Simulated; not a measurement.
# Grüneisen parameters and expansion of CaF2 (Fluorite, Fm-3m), part 3 of 5

Which modes of CaF2 (Fluorite) drive its thermal expansion?

What experiment has found for this phase:
- heat capacity C_P per formula unit 68.7 J/mol/K near room temperature (given in “High-Throughput Prediction of Finite-Temperature Properties using the Quasi-Harmonic Approximation”, 2016, arXiv:1603.06924)

DFT LDA, scalar-relativistic, plane waves, PAW.

So far. Step 2 (Probe on a coarse mesh): The start is under -6.5 GPa at this level and looks like an insulator or semiconductor on this mesh. Step 4 (Tight relaxation): The residual pressure is -0.0032 GPa, small enough for phonons.

## Step 5: Phonons, V/V0 1

Phonons at this volume give one point of F(V, T); meshes stay fixed along the series.

Contents of input.yaml:

```yaml
crystal:
  lattice:
    - [0.0, 2.6629892393, 2.6629892393]
    - [2.6629892393, 0.0, 2.6629892393]
    - [2.6629892393, 2.6629892393, 0.0]
  atoms:
    - { symbol: Ca, position: [0.0, 0.0, 0.0] }
    - { symbol: F, position: [0.25, 0.25, 0.25] }
    - { symbol: F, position: [0.75, 0.75, 0.75] }
kpoints:
  mp_grid: { grid: [8, 8, 8] }
hamiltonian:
  xc: lda
scf:
  occupations: { method: fixed }
output:
  eigenvalues: true
phonons:
  method: dfpt
  dielectric: true
  rigid_motions: translations
  qmesh: [4, 4, 4]
  temperatures: { t_max: 1000, t_step: 50 }
  qpath:
    path:
      - [[0.0, 0.0, 0.0], [0.5, 0.0, 0.5], [0.625, 0.25, 0.625]]
      - [[0.375, 0.375, 0.75], [0.0, 0.0, 0.0], [0.5, 0.5, 0.5], [0.5, 0.25, 0.75], [0.5, 0.0, 0.5]]
    npoints: 10
```

The run is started by

```console
> dft run input.yaml --threads 8 --pin off --max-ram 30720MiB --backend cpu --events-out ev --progress --plain --runs-dir out
```

Numbers of over 12 decimals in the logs are rounded to 6 here.

What it wrote:

```text
Warning: phonons: the dynamical matrix that this run interpolates holds no multipole term above the dipole-dipole one, and a site of this crystal is no centre of inversion, so its interpolated transverse optical and acoustic branches and sound speeds can stay off near Gamma, and the density of states and the thermodynamics with them. What a run solves at a wave vector of phonons.qpoints, Gamma apart, where the deck admits one, is free of this, and under fd what a larger phonons.supercell samples
[...]
Crystal: 3 atoms, lattice volume = 37.769 Å³
Basis set: ecut = 420 eV, 725 PW (Γ), exchange–correlation on 54×54×54 points (8 copies of the dense FFT grid, shifted against one another)
Bands: 16, of which v1, the nominal top of the filled ones, is band 12 counted from 1 (11 counted from 0)
Symmetry: 48 space group operations
k-points: 95 of 512 (irreducible under 4 space group operations, time reversal used)
[...]
SCF iter   1: F=—  HF=-3366.688638 eV  |F-HF|=—  |Δ(HF+E_count)|=         —  Δρ=1.96e-2  dr2=1.03e-1  ethr=1.77e-3  ⟨swp⟩=4.5  Hψ=7653  notcnv=0  defer=99
[...]
SCF iter   7: F=-3366.656076 eV  HF=-3366.656076 eV  |F-HF|=2.18e-11  |Δ(HF+E_count)|=  2.64e-10  Δρ=2.92e-7  dr2=2.59e-11  ethr=1.00e-12  ⟨swp⟩=7.6  Hψ=9404  notcnv=0
SCF 1 converged in 7 iterations: F = -3366.656076 eV  dr2 = 2.59e-11
[...]
DFPT response loops at Γ: preconditioner auto → none (the input reference at scf.mixing.eps_inf says where Resta's filter doesn't serve); β = 0.50; Broyden in place of MSR1
NSCF: frozen V_eff on 29 k-points
[...]
SCF converged after 7 iterations
Free energy (F): -3366.656076 eV
[...]
Internal energy: -3366.656076 eV  (E = F + TS)
E sigma→0 (E₀):  -3366.656076 eV
Fermi energy:    3.654239 eV
[...]
--- Band table (eV; the first three rows and the last of 95) ---
  k-point 0: bands = [... 8 lower, 1.2408, 3.3833, 3.3833, 3.3833, 11.0356, 12.9777, 12.9777, 15.4575]
  k-point 1: bands = [... 8 lower, 1.3987, 3.1781, 3.3012, 3.3012, 11.4538, 13.0195, 13.0195, 15.2855]
  k-point 2: bands = [... 8 lower, 1.7694, 2.7513, 3.0976, 3.0976, 12.3753, 13.1165, 13.1165, 15.0037]
  k-point 94: bands = [... 8 lower, 2.5119, 2.5119, 3.3307, 3.5512, 12.0944, 13.6738, 13.9756, 13.9756]
--- Phonons (Γ-DFPT): 2 representative perturbations + reference, on 95 of 512 k-points (Σ response iterations 6) ---
  k mesh reduced under 4 symmetry operations, with k and −k counted as one. Each operation leaves every solved perturbation unchanged. A smaller set is not considered because the run solves the response to a homogeneous field
  ASR residual: 1.723e-4 → 0.000e0 eV/Å²; symmetrization residual: 2.210e-6 eV/Å²
  ASR residual per site (eV/Å²): 1.09e-4 1.72e-4 1.72e-4
  Γ frequencies (cm⁻¹): 0.00 0.00 0.00 277.53 277.53 277.53 338.94 338.94 338.94
  ε∞ (high-frequency dielectric tensor):
        2.369631    -0.000000    -0.000000
        0.000000     2.369631     0.000000
        0.000000    -0.000000     2.369631
  ε⁰ (static dielectric tensor: ions relaxed, cell fixed):
        7.284542     0.000000     0.000000
        0.000000     7.284542    -0.000000
        0.000000    -0.000000     7.284542
  ε⁰ − ε∞ (ionic part):
        4.914911     0.000000     0.000000
        0.000000     4.914911    -0.000000
        0.000000    -0.000000     4.914911
  softest optical mode at Γ: 277.53 cm⁻¹; the repairs (sum rule, projections) moved no ω² at Γ by more than (1.66 cm⁻¹)²
  Born effective charges Z* (e; rows j = field, columns β = displacement):
    site 0:
         2.38065    0.00000   -0.00000
         0.00000    2.38065   -0.00000
         0.00000    0.00000    2.38065
    site 1:
        -1.19033   -0.00000    0.00000
         0.00000   -1.19033    0.00000
         0.00000   -0.00000   -1.19033
    site 2:
        -1.19033   -0.00000    0.00000
         0.00000   -1.19033    0.00000
         0.00000   -0.00000   -1.19033
  Z* charge neutrality: 1.227e-5 e pre-enforcement
  k-mesh period / interband length: 30.1 Å / 0.87 Å = 34.59 at k = (0.0000, 0.0000, 0.0000), direct gap 7.652 eV — 14 or more, which is no proof of convergence
  optical modes at Γ without the LO–TO term, one row a degenerate level:
      ω (cm⁻¹)  modes    IR ((D/Å)²/amu)
        277.53      3            20.1110
        338.94      3             0.0000
  optical modes at Γ + LO–TO along q̂ = [1.0000, 0.0000, 0.0000]:
      ω (cm⁻¹)  modes    IR ((D/Å)²/amu)
        277.53      2            13.4073
        338.94      3             0.0000
        486.60      1             6.7037
  optical modes at Γ + LO–TO along q̂ = [0.0000, 1.0000, 0.0000]:
      ω (cm⁻¹)  modes    IR ((D/Å)²/amu)
        277.53      2            13.4073
        338.94      3             0.0000
        486.60      1             6.7037
  optical modes at Γ + LO–TO along q̂ = [0.0000, 0.0000, 1.0000]:
      ω (cm⁻¹)  modes    IR ((D/Å)²/amu)
        277.53      2            13.4073
        338.94      3             0.0000
        486.60      1             6.7037
--- Phonons (arbitrary-q DFPT): 8 irreducible q on the 4×4×4 mesh ---
  q = [0.0000, 0.0000, 0.0000] (star 1, of the zone-centre solve; hermiticity 7.93e-7, symmetrization 3.61e-9): -0.00 0.00 0.00 277.53 277.53 277.53 338.94 338.94 338.94
  q = [0.0000, 0.0000, 0.2500] (star 8, 2 solved perturbations on 288 of 512 k-point pairs; hermiticity 4.26e-7, symmetrization 9.42e-14): 100.22 100.22 174.85 281.08 281.08 325.26 325.77 325.77 448.64
[...]
q = [0.0000, 0.2500, 0.2500] (star 6, 4 solved perturbations in 528 linear systems a pass and spin channel, the states on 164 of 512 k-point pairs; hermiticity 3.58e-7, symmetrization 5.62e-14): 105.03 105.03 213.94 258.83 258.83 272.33 344.64 344.64 460.12
[...]
sum rule: each row above includes the acoustic sum rule's correction from the zone centre's row sums; it moved no ω² by more than (1.57 cm⁻¹)²
  mesh force constants: q→R imaginary residual 3.30e-18; ASR residual 1.723e-4 → 0.000e0 eV/Å²; symmetrization residual 3.553e-15 eV/Å²
  interpolated dispersion: 63 rows × 9 modes
  density of states and harmonic sums: on the 20×20×20 q-mesh, interpolated from the force constants of a 4×4×4 supercell (with the dipole–dipole term)
  largest difference from the sums on the solved wave vectors: F 1.07e-2 eV, S 1.47e-5 and C_V 3.97e-6 eV/K
  zero-point energy: 0.149998 eV/cell   skipped modes (ω ≤ 0): 3   left out of the sums: 4.17e-5 of the cell's modes: C_V's classical limit lies that fraction below 3 k_B per atom; for a crystal, a wire or a layer, F and S can be off by more, and a phonons.interpolated_qmesh denser along its periods is the remedy for the sampling
```

Run time: 40 s. Hardware: 8 threads of Arm Neoverse V1, shared host; peak memory 1 GiB; 5.1 min of CPU time.

This step gave:

```
lowest frequency on the path             : 0 cm⁻¹
zero-point energy                        : 0.1500 eV/cell
point group                              : m-3m
highest frequency                        : 486.6 cm⁻¹
Debye temperature from the second moment : 524 K
```

LO-TO term included. Phonon branches along the path, in cm⁻¹:

| point | branch 1 | branch 2 | branch 3 | branch 4 | branch 5 | branch 6 | branch 7 | branch 8 | branch 9 |
| --- | --- | --- | --- | --- | --- | --- | --- | --- | --- |
| Γ | 0 | 0 | 0 | 278 | 278 | 339 | 339 | 339 | 487 |
| halfway | 105 | 105 | 214 | 259 | 259 | 272 | 345 | 345 | 460 |
| X | 158 | 197 | 197 | 201 | 201 | 334 | 350 | 350 | 405 |
| halfway | 162 | 194 | 208 | 209 | 213 | 325 | 347 | 349 | 402 |
| U | 169 | 185 | 226 | 228 | 247 | 302 | 339 | 345 | 394 |
| jump to K | 169 | 185 | 226 | 228 | 247 | 302 | 339 | 345 | 394 |
| halfway | 117 | 126 | 206 | 260 | 296 | 305 | 308 | 344 | 436 |
| Γ | 0 | 0 | 0 | 278 | 278 | 339 | 339 | 339 | 487 |
| halfway | 100 | 100 | 175 | 281 | 281 | 325 | 326 | 326 | 449 |
| L | 146 | 146 | 275 | 294 | 294 | 301 | 301 | 350 | 354 |
| halfway | 166 | 192 | 219 | 247 | 294 | 297 | 310 | 351 | 382 |
| W | 175 | 187 | 206 | 264 | 264 | 295 | 295 | 365 | 390 |
| halfway | 165 | 196 | 202 | 218 | 231 | 316 | 335 | 356 | 399 |
| X | 158 | 197 | 197 | 201 | 201 | 334 | 350 | 350 | 405 |

The phonon branches as a text plot (rows in cm⁻¹):

```
    476 |******                   *********
    456 |      **                *         **
    436 |        *              *            *
    416 |         ***          *              *
    395 |            **********                *       **********
    375 |                                       *   ***
    355 |       **********  ****                 ****************
    335 |*******    ********    *************   *            ****
    314 |   *     **    **  ******           ***  *****     ***
    294 |    **           **   *****          ***************
    274 |******* *         ****  *************  *****    * *
    253 |      **         *******              *   **********
    233 |        ***    ****   *              *      *      **
    213 |      * *  *  ***      *            *        ** *******
    193 |         ** ******                           ***********
    172 |    **   ***   *****    *          *       ***********
    152 |        *   ***     ***           *    ******         **
    132 |   *   *              ** **          **
    112 |      *                **        *  *
     91 |  * **                  ****      **
     71 |   *                     **     **
     51 | **                        **   *
     30 | *                          *  *
     10 |*                            **
         Γ           X  U|K            Γ         L        W     X
```

Tetrahedra on 20 20 20, mean over bins of 5 cm⁻¹. The phonon density of states by wavenumber; read off at these points:

| wavenumber (cm⁻¹) | phonon density of states (1/cm⁻¹/cell) |
| --- | --- |
| 2 | 0 |
| 18 | 1.1e-4 |
| 28 | 4.1e-4 |
| 42 | 0.00102 |
| 52 | 0.00153 |
| 68 | 0.00258 |
| 82 | 0.00395 |
| 92 | 0.00504 |
| 108 | 0.00718 |
| 122 | 0.0102 |
| 132 | 0.0133 |
| 148 | 0.0233 |
| 158 | 0.0251 |
| 172 | 0.0412 |
| 188 | 0.0310 |
| 198 | 0.0179 |
| 212 | 0.0148 |
| 228 | 0.0221 |
| 238 | 0.0363 |
| 252 | 0.0401 |
| 262 | 0.0448 |
| 278 | 0.0426 |
| 292 | 0.0492 |
| 302 | 0.0425 |
| 318 | 0.0320 |
| 332 | 0.0325 |
| 342 | 0.0632 |
| 348 | 0.0681 |
| 358 | 0.0182 |
| 368 | 0.00154 |
| 382 | 0.00693 |
| 398 | 0.0197 |
| 408 | 0.0137 |
| 422 | 0.00853 |
| 438 | 0.00646 |
| 448 | 0.00541 |
| 462 | 0.00391 |
| 472 | 0.0028 |
| 488 | 2.0e-5 |

Harmonic. Thermo, by row:

| T (K) | F_vib (meV/atom) | S (J/mol-atom/K) | C_V (J/mol-atom/K) |
| --- | --- | --- | --- |
| 0 | 50 | 0 | 0 |
| 50 | 49.92 | 0.675 | 2.045 |
| 100 | 48.77 | 4.174 | 9.079 |
| 150 | 45.36 | 9.026 | 14.81 |
| 200 | 39.43 | 13.8 | 18.25 |
| 250 | 31.14 | 18.11 | 20.29 |
| 300 | 20.75 | 21.93 | 21.55 |
| 350 | 8.49 | 25.32 | 22.38 |
| 400 | -5.43 | 28.35 | 22.94 |
| 450 | -20.84 | 31.07 | 23.34 |
| 500 | -37.59 | 33.55 | 23.63 |
| 550 | -55.57 | 35.81 | 23.85 |
| 600 | -74.68 | 37.89 | 24.02 |
| 650 | -94.82 | 39.82 | 24.15 |
| 700 | -115.9 | 41.62 | 24.26 |
| 750 | -137.9 | 43.29 | 24.34 |
| 800 | -160.8 | 44.87 | 24.42 |
| 850 | -184.4 | 46.35 | 24.48 |
| 900 | -208.8 | 47.75 | 24.52 |
| 950 | -233.9 | 49.08 | 24.57 |
| 1000 | -259.6 | 50.34 | 24.6 |

Phonopy on the run's constants, 19x19x19 mesh, Gaussian sigma 3.7 cm⁻¹. Table of modes by wavenumber; read off at these points; values in 1/cm⁻¹/cell:

| wavenumber (cm⁻¹) | Ca | F |
| --- | --- | --- |
| -10.0 | 0 | 0 |
| 0.0 | 2.0e-5 | 2.0e-5 |
| 10.0 | 1.2e-6 | 1.2e-6 |
| 20.0 | 1.8e-4 | 1.7e-4 |
| 30.0 | 1.6e-4 | 1.5e-4 |
| 40.0 | 6.4e-4 | 5.9e-4 |
| 50.0 | 6.1e-4 | 5.6e-4 |
| 60.0 | 0.00125 | 0.00112 |
| 70.0 | 0.00127 | 0.00114 |
| 80.0 | 0.00229 | 0.00200 |
| 90.0 | 0.00219 | 0.00186 |
| 100.0 | 0.00356 | 0.00307 |
| 110.0 | 0.00418 | 0.00331 |
| 120.0 | 0.00523 | 0.00427 |
| 130.0 | 0.00718 | 0.00550 |
| 140.0 | 0.00967 | 0.00640 |
| 150.0 | 0.0145 | 0.00902 |
| 160.0 | 0.0152 | 0.0120 |
| 163.3 | 0.0154 | 0.0144 |
| 170.0 | 0.0148 | 0.0200 |
| 180.0 | 0.0131 | 0.0187 |
| 190.0 | 0.0115 | 0.0169 |
| 200.0 | 0.00720 | 0.0111 |
| 210.0 | 0.00415 | 0.0114 |
| 220.0 | 0.00483 | 0.0120 |
| 230.0 | 0.00825 | 0.0156 |
| 240.0 | 0.0144 | 0.0208 |
| 250.0 | 0.0182 | 0.0222 |
| 251.6 | 0.0185 | 0.0232 |
| 260.0 | 0.0175 | 0.0256 |
| 270.0 | 0.0163 | 0.0277 |
| 280.0 | 0.0155 | 0.0264 |
| 290.0 | 0.0196 | 0.0267 |
| 294.1 | 0.0200 | 0.0261 |
| 300.0 | 0.0172 | 0.0262 |
| 310.0 | 0.0100 | 0.0256 |
| 320.0 | 0.00523 | 0.0249 |
| 330.0 | 0.00273 | 0.0287 |
| 340.0 | 0.00264 | 0.0514 |
| 343.1 | 0.00334 | 0.0582 |
| 350.0 | 0.00307 | 0.0466 |
| 360.0 | 8.3e-4 | 0.0136 |
| 370.0 | 4.2e-4 | 0.00251 |
| 380.0 | 9.3e-4 | 0.00561 |
| 390.0 | 0.00225 | 0.0209 |
| 392.2 | 0.00249 | 0.0227 |
| 400.0 | 0.00270 | 0.0158 |
| 410.0 | 0.00289 | 0.00943 |
| 415.1 | 0.00294 | 0.00741 |
| 420.0 | 0.00282 | 0.00615 |
| 430.0 | 0.00271 | 0.00475 |
| 440.0 | 0.00257 | 0.00384 |
| 450.0 | 0.00228 | 0.00304 |
| 460.0 | 0.00190 | 0.00234 |
| 470.0 | 0.00146 | 0.00168 |
| 480.0 | 8.5e-4 | 9.2e-4 |
| 490.0 | 7.5e-5 | 8.6e-5 |
| 500.0 | 0 | 0 |

Born charge (rows field, columns displacement) (e), principal values of the symmetric part by kind of site:

| atom | atoms with these values | low | middle | high | mean |
| --- | --- | --- | --- | --- | --- |
| Ca1 | 1 | 2.38 | 2.38 | 2.38 | 2.38 |
| F2 | 2 | -1.19 | -1.19 | -1.19 | -1.19 |

In full for Ca1:

```
2.38 0.00 0.00
0.00 2.38 0.00
0.00 0.00 2.38
```

ε∞:

```
2.37 0.00 0.00
0.00 2.37 0.00
0.00 0.00 2.37
```

No LO-TO term. Modes at Γ, with each element's share of the kinetic energy:

| mode | frequency (cm⁻¹) | symmetry | Ca % | F % |
| --- | --- | --- | --- | --- |
| 1 | 0.0 | T1u | 51 | 49 |
| 2 | 0.0 | T1u | 51 | 49 |
| 3 | 0.0 | T1u | 51 | 49 |
| 4 | 277.5 | T1u | 49 | 51 |
| 5 | 277.5 | T1u | 49 | 51 |
| 6 | 277.5 | T1u | 49 | 51 |
| 7 | 338.9 | T2g | 0 | 100 |
| 8 | 338.9 | T2g | 0 | 100 |
| 9 | 338.9 | T2g | 0 | 100 |

Displacements in mode 5 (277.5 cm⁻¹), the largest set to 1:
```
Ca1  0.05  0.95  0.23
F2  -0.05 -1.00 -0.24
F3  -0.05 -1.00 -0.24
```

Displacements in mode 7 (338.9 cm⁻¹), the largest set to 1:
```
Ca1  0.00  0.00  0.00
F2   0.26 -0.47 -1.00
F3  -0.26  0.47  1.00
```

No mode is imaginary beyond numerical noise at the solved wavevectors.

## Step 6: Single point at a scaled cell, V/V0 1.015

Symmetry fixes every atom, so a single point at the scaled cell gives the energy and pressure of this member.

The cell differs from the one that the last finished run ended in (a 3.766 → 3.785 Å, b 3.766 → 3.785 Å, c 3.766 → 3.785 Å).

input.yaml, the sections that differ from step 5:

```yaml
crystal:
  lattice:
    - [0.0, 2.6762381601, 2.6762381601]
    - [2.6762381601, 0.0, 2.6762381601]
    - [2.6762381601, 2.6762381601, 0.0]
  atoms:
    - { symbol: Ca, position: [0.0, 0.0, 0.0] }
    - { symbol: F, position: [0.25, 0.25, 0.25] }
    - { symbol: F, position: [0.75, 0.75, 0.75] }
output:
  forces: true
  stress: true
  eigenvalues: true
# kpoints, hamiltonian, scf: as in step 5
# phonons: removed
```

What it wrote:

```text
[...]
Crystal: 3 atoms, lattice volume = 38.336 Å³
Basis set: ecut = 420 eV, 725 PW (Γ)
Bands: 16, of which v1, the nominal top of the filled ones, is band 12 counted from 1 (11 counted from 0)
Symmetry: 48 space group operations
[...]
k-points: 29 of 512
[...]
SCF iter   1: F=—  HF=-3366.686109 eV  |F-HF|=—  |Δ(HF+E_count)|=         —  Δρ=1.96e-2  dr2=1.05e-1  ethr=1.77e-3  ⟨swp⟩=4.2  Hψ=2326  notcnv=0  defer=26
[...]
SCF iter   6: F=-3366.653221 eV  HF=-3366.653221 eV  |F-HF|=1.50e-9  |Δ(HF+E_count)|=   8.81e-9  Δρ=2.80e-6  dr2=2.12e-9  ethr=4.17e-10  ⟨swp⟩=6.2  Hψ=2451  notcnv=0
SCF 1 converged in 6 iterations: F = -3366.653221 eV  dr2 = 2.12e-9
[...]
SCF converged after 6 iterations
Free energy (F): -3366.653221 eV
[...]
Internal energy: -3366.653221 eV  (E = F + TS)
E sigma→0 (E₀):  -3366.653221 eV
Fermi energy:    3.498625 eV
[...]
--- Stress (GPa, compression-positive) ---
       -1.461420       0.000000       0.000000
       -0.000000      -1.461420       0.000000
        0.000000      -0.000000      -1.461420
  P = ⅓ Tr σ = -1.4614 GPa (-14.614 kbar)
--- Band table (eV; the first three rows and the last of 29) ---
  k-point 0: bands = [... 8 lower, 1.1371, 3.2301, 3.2301, 3.2301, 10.7880, 12.7687, 12.7687, 15.1805]
  k-point 1: bands = [... 8 lower, 1.2886, 3.0274, 3.1494, 3.1494, 11.2037, 12.8086, 12.8086, 15.0121]
  k-point 2: bands = [... 8 lower, 1.6470, 2.6073, 2.9491, 2.9491, 12.1254, 12.9017, 12.9017, 14.7351]
  k-point 28: bands = [... 8 lower, 2.3714, 2.3714, 3.1822, 3.3972, 11.8953, 13.4466, 13.7264, 13.7264]
```

Wall time 0.86 s (8 threads); peak memory 0.29 GiB.

Numbers from this step:

* pressure: -1.461 GPa
* gap on the k-mesh: 7.289 eV
* volume per atom: 12.78 Å³

At this level the gap is 7.29 eV on the k-mesh of the self-consistent run, which can miss the band edges.

## Step 7: Phonons, V/V0 1.015

The same q-mesh and k-mesh are kept at every volume, so that much of their error can cancel in the differences.

input.yaml, the sections that differ from step 6:

```yaml
output:
  eigenvalues: true
phonons:
  method: dfpt
  dielectric: true
  rigid_motions: translations
  qmesh: [4, 4, 4]
  temperatures: { t_max: 1000, t_step: 50 }
  qpath:
    path:
      - [[0.0, 0.0, 0.0], [0.5, 0.0, 0.5], [0.625, 0.25, 0.625]]
      - [[0.375, 0.375, 0.75], [0.0, 0.0, 0.0], [0.5, 0.5, 0.5], [0.5, 0.25, 0.75], [0.5, 0.0, 0.5]]
    npoints: 10
# crystal, kpoints, hamiltonian, scf: as in step 6
```

What it wrote:

```text
[...]
Crystal: 3 atoms, lattice volume = 38.336 Å³
Basis set: ecut = 420 eV, 725 PW (Γ), exchange–correlation on 54×54×54 points (8 copies of the dense FFT grid, shifted against one another)
Bands: 16, of which v1, the nominal top of the filled ones, is band 12 counted from 1 (11 counted from 0)
Symmetry: 48 space group operations
[...]
ω (cm⁻¹)  modes    IR ((D/Å)²/amu)
[...]
478.34      1             6.6825
  optical modes at Γ + LO–TO along q̂ = [0.0000, 0.0000, 1.0000]:
      ω (cm⁻¹)  modes    IR ((D/Å)²/amu)
        266.89      2            13.3651
        330.76      3             0.0000
        478.34      1             6.6825
--- Phonons (arbitrary-q DFPT): 8 irreducible q on the 4×4×4 mesh ---
[...]
interpolated dispersion: 63 rows × 9 modes
[...]
[key lines of the parts left out:]
SCF converged after 7 iterations
Free energy (F): -3366.653220 eV
Fermi energy:    3.498664 eV
```

The job ended after 41 s (8 threads; peak memory 1 GiB).

No mode is imaginary beyond numerical noise at the solved wavevectors. The highest zone-centre mode (no LO–TO term) moved by -2.4 % for a volume change of +1.5 %.

## Step 8: A cell at another volume, V/V0 0.985

Symmetry fixes every atom, so a single point at the scaled cell gives the energy and pressure of this member.

The cell differs from the one that the last finished run ended in (a 3.785 → 3.747 Å, b 3.785 → 3.747 Å, c 3.785 → 3.747 Å).

Contents of input.yaml:

```yaml
crystal:
  lattice:
    - [0.0, 2.649607158, 2.649607158]
    - [2.649607158, 0.0, 2.649607158]
    - [2.649607158, 2.649607158, 0.0]
  atoms:
    - { symbol: Ca, position: [0.0, 0.0, 0.0] }
    - { symbol: F, position: [0.25, 0.25, 0.25] }
    - { symbol: F, position: [0.75, 0.75, 0.75] }
kpoints:
  mp_grid: { grid: [8, 8, 8] }
hamiltonian:
  xc: lda
scf:
  occupations: { method: fixed }
output:
  forces: true
  stress: true
  eigenvalues: true
  write_density: true
  write_potential: true
  elf: true
  volumetric_format: npy
```

What it wrote:

```text
[...]
Crystal: 3 atoms, lattice volume = 37.203 Å³
Basis set: ecut = 420 eV, 725 PW (Γ)
Bands: 16, of which v1, the nominal top of the filled ones, is band 12 counted from 1 (11 counted from 0)
Symmetry: 48 space group operations
[...]
k-points: 29 of 512
[...]
--- Band table (eV; the first three rows and the last of 29) ---
  k-point 0: bands = [... 8 lower, 1.3477, 3.5416, 3.5416, 3.5416, 11.2908, 13.1921, 13.1921, 15.7425]
  k-point 1: bands = [... 8 lower, 1.5116, 3.3336, 3.4585, 3.4585, 11.7115, 13.2359, 13.2359, 15.5665]
  k-point 2: bands = [... 8 lower, 1.8963, 2.9005, 3.2514, 3.2514, 12.6324, 13.3369, 13.3369, 15.2802]
  k-point 28: bands = [... 8 lower, 2.6568, 2.6568, 3.4831, 3.7093, 12.2989, 13.9071, 14.2319, 14.2319]
[key lines of the parts left out:]
SCF converged after 6 iterations
Free energy (F): -3366.653074 eV
Fermi energy:    3.814870 eV
P = ⅓ Tr σ = 1.5803 GPa (15.803 kbar)
```

It took 0.38 s on 8 threads; peak memory 0.29 GiB; 1.7 s of CPU time.

The run ends at a pressure of 1.58 GPa.

[end of part 3 of 5]

[Logs are printed without paths, hosts, clocks, repeated set-up lines and the standing remarks that a program may print on its own settings, such as how far it seeks lower states.]

[Hosts, paths, dates, database ids (printed as entryN), source tags and the programs' standing remarks are cut or masked in the printed files.]

[A step with changed settings may run another functional than the one named; its input shows which.]

[Of the runs on displaced cells, only some may be shown.]
